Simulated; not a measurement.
# Ge_Al (0) in a 128-atom cell of AlH3 (Fd-3m), part 2 of 2

How does the lattice of AlH3 (Fd-3m) respond to Ge_Al at charge 0, and which states lie at the filling edge? The model is a cell of 128 host atoms with 1 Al taken out and 1 Ge put in.

Plane-wave PAW DFT, LDA; relaxation and single points of a defect supercell.

So far: The starting structure; Geometry, LDA.

## 3. Single point

Level of this step: plane-wave PAW DFT, LDA; single point of a neutral defect supercell on the structure relaxed with LDA.

This run also reports how far each state near the gap is spread, and the spin density at the nuclei.

Contents of q0_M1.point/input.yaml:

```yaml
crystal:
  checkpoint: "../q0_M1.relax.run"
  host: checkpoint
basis:
  ecutwfc: 420
  xc_grid: 2
hamiltonian:
  xc: lda
kpoints:
  mp_grid: { grid: [1, 1, 1] }
magnetization:
  spin_polarized: true
  initial_magnetization: 1
  spin_locking: { lock_magnetization: hard }
scf:
  occupations: { method: fixed }
  max_iter: 60
output:
  forces: true
  eigenvalues: true
  charged_corrections:
    epsilon: 3.71
    static_epsilon: 7.72
    defect_position: [0.5625, 0.3125, 0.3125]
  eigenstates: { localisation: true }
  populations: true
  efg: {}
checkpoint:
  write: "../q0_M1.point.run"
  compress: false
  write_wavefunctions: false
  write_every: 100000
```

Started as:

```sh
> dft run input.yaml --threads 2 --pin off --max-ram 3768MiB --backend cpu --events-out ev --progress --plain --runs-dir out
```

Numbers of over 12 decimals in the logs are rounded to 6 here.

Log:

```text
[...]
crystal.checkpoint: the structure is that of <dir>, a `relax` run, at its step 4: its result, under lda at a charge of 0 e; 128 atoms read, 0 with a starting moment; no density is read with it (checkpoint.read); crystal.structure_sha256 for this input is
[...]
Crystal: 128 atoms, lattice volume = 1433.417 Å³
Basis set: ecut = 420 eV, 27941 PW (Γ), exchange–correlation on 180×180×180 points (8 copies of the dense FFT grid, shifted against one another)
Bands: 230, of which v1, the nominal top of the filled ones, is band 102 counted from 1 (101 counted from 0)
Symmetry: 1 space group operations
[...]
k-points: 1
[...]
Starting moments: Σ|m| = 1 μB on 128 of 128 sites
[...]
SCF iter   1: F=—  HF=-21639.647839 eV  |F-HF|=—  |Δ(HF+E_count)|=         —  Δρ=3.75e-2 (↑3.68e-2 ↓3.75e-2)  dr2=7.22e1  dr2_m=1.61e-2  M=1.000 μB ∫|m|=1.030 μB  β_m=0.30  ethr=3.10e-3  ⟨swp⟩=4.0  Hψ=1662  notcnv=0  defer=236
[...]
SCF iter  10: F=-21611.513841 eV  HF=-21611.513841 eV  |F-HF|=1.25e-8  |Δ(HF+E_count)|=   4.74e-7  Δρ=2.52e-7 (↑2.52e-7 ↓2.33e-7)  dr2=4.68e-9  dr2_m=3.33e-11  M=1.000 μB ∫|m|=1.061 μB  ethr=4.93e-11  ⟨swp⟩=22.0  Hψ=4245  notcnv=0
SCF 1 converged in 10 iterations: F = -21611.513841 eV  dr2 = 4.68e-9
[...]
SCF converged after 10 iterations
Stability checked in part: among states of this total moment the steps that led to this state did not find it unstable. No probe was made; neither looks for a lower state of another moment (fixed_total_moment; see scf.lower_state_search)
Magnetization: 1.0000 μB (102.0000 up, 101.0000 down)
Absolute magnetization: 1.0367 μB (∫|ρ↑−ρ↓|, with the PAW one-centre terms)
[...]
Per-site moments (μB) at R_I (Å): [(0.00331283, 0.701597), (0.00136119, 0.704494), (0.00136027, 0.704443), [... 125 left out ...]
Free energy (F): -21611.513841 eV
[...]
Internal energy: -21611.513841 eV  (E = F + TS)
E sigma→0 (E₀):  -21611.513841 eV
Fermi energy:    1.612513 (↑ 1.612513, ↓ 0.010813) eV
[...]
--- Forces (eV/Å), atoms counted from 1 ---
  atom   1  Al    -0.00680199     0.00525201     0.00199709
  atom   2  Al     0.00927372    -0.00201869    -0.00188969
  [... 8 atoms left out ...]
  atom  11  H      0.00726689    -0.01063046    -0.00593602
  [... 1 atom left out ...]
  atom  13  H      0.00737552    -0.00137675    -0.00258480
  [... 2 atoms left out ...]
  atom  16  H      0.00008193    -0.00789025    -0.00103799
  [... 48 atoms left out ...]
  atom  65  Ge     0.00136384     0.00223777     0.00084779
  atom  66  Al     0.01162045    -0.00473450    -0.00011699
  atom  67  Al     0.00327850     0.00836609    -0.00197491
  atom  68  Al     0.00342763    -0.01007608    -0.00664161
  atom  69  H     -0.00830229     0.00611633     0.00570701
  [... 1 atom left out ...]
  atom  71  H     -0.00546701     0.00234782    -0.00011414
  [... 2 atoms left out ...]
  atom  74  H     -0.00204953     0.00894168     0.00322951
  [... 54 atoms left out ...]
  max |Σ_I F_I| component: 7.97e-7 eV/Å
--- PAW observables at the nuclei: V_zz in 10²¹ V/m², potentials from the cell's mean, atoms counted from 1 ---
  [... 20 lines on atoms farther from the defect left out ...]
  atom  11  H  V_zz =    +1.037721   η = 0.2190   by run symmetry: allowed
            electrostatic potential = -35.485956 V   contact ρ = 2.802796 e/Å³   contact ρ_s (e/Å³): all electrons +0.061210, valence +0.061412
  [... 2 lines on atoms farther from the defect left out ...]
  atom  13  H  V_zz =    +1.040804   η = 0.2182   by run symmetry: allowed
[...]
atom  16  H  V_zz =    +1.040170   η = 0.2172   by run symmetry: allowed
[...]
atom  65  Ge V_zz =    +0.454952   η = 0.0936   by run symmetry: allowed
[...]
atom  66  Al V_zz =    -0.592546   η = 0.5789   by run symmetry: allowed
[...]
atom  67  Al V_zz =    -0.599304   η = 0.5610   by run symmetry: allowed
[...]
atom  68  Al V_zz =    -0.598998   η = 0.5497   by run symmetry: allowed
[...]
atom  69  H  V_zz =    +1.038209   η = 0.2186   by run symmetry: allowed
[...]
atom  71  H  V_zz =    +1.038181   η = 0.2185   by run symmetry: allowed
[...]
atom  74  H  V_zz =    +1.039315   η = 0.2176   by run symmetry: allowed
[...]
--- Band table (eV) ---
[...]
--- Löwdin populations: 128 sites ---
  site symbol       q [e]    m [muB]
     0     Al      2.3474     0.0201
     1     Al      2.3449     0.0109
  [... 8 atoms left out ...]
    10      H      1.1250     0.0189
  [... 1 atom left out ...]
    12      H      1.1249     0.0188
  [... 2 atoms left out ...]
    15      H      1.1250     0.0190
  [... 48 atoms left out ...]
    64     Ge     13.5711     0.2589
    65     Al      2.3737     0.0514
    66     Al      2.3738     0.0516
    67     Al      2.3738     0.0515
    68      H      1.1248     0.0190
  [... 1 atom left out ...]
    70      H      1.1251     0.0190
  [... 2 atoms left out ...]
    73      H      1.1251     0.0188
  [... 54 atoms left out ...]
  spilling = 0.012585 (of n_electrons = 203.000000)
```

Wall time 63 s (2 threads of Arm Neoverse V2, shared host); peak memory 2.1 GiB.

From eigenstates.tsv, first k-point; energies on the run's zero. The participation number counts the atoms that a state is spread over, of 128; bands count from 0.

```tsv
spin	band	energy (eV)	occupation	participation	largest share on	share
down	95	-1.357	1.00	51.9	H57	0.06
down	96	-1.356	1.00	52.4	H54	0.05
down	97	-1.299	1.00	27.3	H13	0.11
down	98	-1.298	1.00	27.2	H11	0.10
down	99	0.011	1.00	74.7	H13	0.02
down	100	0.011	1.00	74.7	H11	0.02
down	101	1.748	0.00	26.3	Ge65	0.13
down	102	2.743	0.00	74.3	Al34	0.04
down	103	2.744	0.00	74.4	Al68	0.04
down	104	2.847	0.00	73.7	Al2	0.02
down	105	2.867	0.00	80.8	Al97	0.04
up	96	-1.364	1.00	51.3	H54	0.05
up	97	-1.353	1.00	54.2	H74	0.04
up	98	-1.351	1.00	53.2	H59	0.04
up	99	-0.006	1.00	74.9	H13	0.02
up	100	-0.006	1.00	74.9	H11	0.02
up	101	1.613	1.00	25.4	Ge65	0.13
up	102	2.701	0.00	71.9	Al34	0.04
up	103	2.701	0.00	71.8	Al68	0.04
up	104	2.840	0.00	73.9	Al2	0.02
up	105	2.857	0.00	80.9	Al97	0.04
up	106	2.858	0.00	80.9	Al113	0.04
```

Under LDA at the zone centre alone, the highest filled state is spin up, spread over 25 of 128 atoms, and the lowest empty one, 0.14 eV above it, is spin down, spread over 26 of 128 atoms.

Valence electrons by atom (Löwdin), nearest atoms first, with the excess over far atoms of the same element, which can also hold differences between inequivalent host sites (the log counts sites from 0):

```tsv
atom	distance from the centre (Å)	electrons	excess
Ge65	0.00	13.571	-
H74	1.72	1.125	-0.068
H69	1.72	1.125	-0.068
H71	1.72	1.125	-0.068
H13	1.72	1.125	-0.068
H11	1.72	1.125	-0.068
H16	1.72	1.125	-0.068
Al68	3.22	2.374	0.031
```

The largest moments in the atoms' spheres: Ge65 0.07, H71 0.02, H16 0.02, H69 0.02, H11 0.02, H74 0.02 μB.

Contact couplings A = (2/3) μ0 ge μB gN μN ρs / (2S h), for each element's most abundant magnetic isotope:

```tsv
atom	isotope	distance from the centre (Å)	contact spin density (e/Å³)	A (MHz)
Ge65	73Ge	0.00	30.9	-716.6
Al17	27Al	6.33	0.556	96.1
Al1	27Al	6.32	0.555	95.9
Al33	27Al	6.33	0.555	95.8
Al49	27Al	8.95	0.371	64.2
H71	1H	1.72	0.0617	40.8
H16	1H	1.72	0.0616	40.8
H69	1H	1.72	0.0616	40.8
H13	1H	1.72	0.0612	40.6
H11	1H	1.72	0.0612	40.5
```

From the caveats of place-levels on the LDA run of this state at the zone centre alone, each cut to its opening words:

- charge 0 (1 μB): its only k-point is the zone centre, where a defect's energies can be off by tenths of an eV or more

## 4. Summary of results

```json
{
  "charge": "0",
  "total moment": "1.00 μB, locked in the input",
  "energy gained in the first finished relaxation of this state as set up": "0.52 eV, from the randomly displaced start",
  "largest displacement from the ideal sites": "0.06 Å",
  "neighbours of Ge65": "H 1.72, H 1.72, H 1.72, H 1.72, H 1.72, H 1.72 Å",
  "move of Ge65 off its site": "0.00 Å",
  "highest filled state at the first k-point": "spin up, spread over 25 of 128 atoms",
  "lowest empty state at the first k-point": "0.14 eV above it, spin down, spread over 26 of 128 atoms",
  "largest contact hyperfine coupling": "-717 MHz (73Ge, Ge65)"
}
```

**Reading.** At charge 0 the cell relaxes by 0.52 eV from its start (a figure that depends in part on that start) in its first finished relaxation; after the last one (LDA) atoms stand up to 0.06 Å from the ideal sites; at the first k-point the highest filled state is spread over 25 of 128 atoms and the lowest empty one lies 0.14 eV above it. place-levels (LDA) holds charge 0 at 1 μB, and puts (+1/0) at 1.52 eV and (0/−1) at 1.78 eV above the valence top, with a gap of 2.85 eV. The energy fell by 0.523 eV from the randomly displaced start; against the sites as typed, Al4 ends farthest off, by 0.06 Å, once the mean shift is taken out. What this leaves open: sampling at the zone centre alone can move energies of charged and open-shell states by tenths of an eV or more in cells of this size; LDA makes the gap too small and tends to spread out bound carriers.

[Logs are printed without paths, hosts, clocks, repeated set-up lines and the standing remarks that a program may print on its own settings, such as how far it seeks lower states.]

[Hosts, paths, dates, database ids (printed as entryN), source tags and the programs' standing remarks are cut or masked in the printed files.]

[A defect's name tells the site on which it was built; relaxed atoms can leave that site.]

[For some hosts the program warned that the k-mesh of the response run may be too coarse for force constants and the static dielectric constant; such warnings are not shown here.]
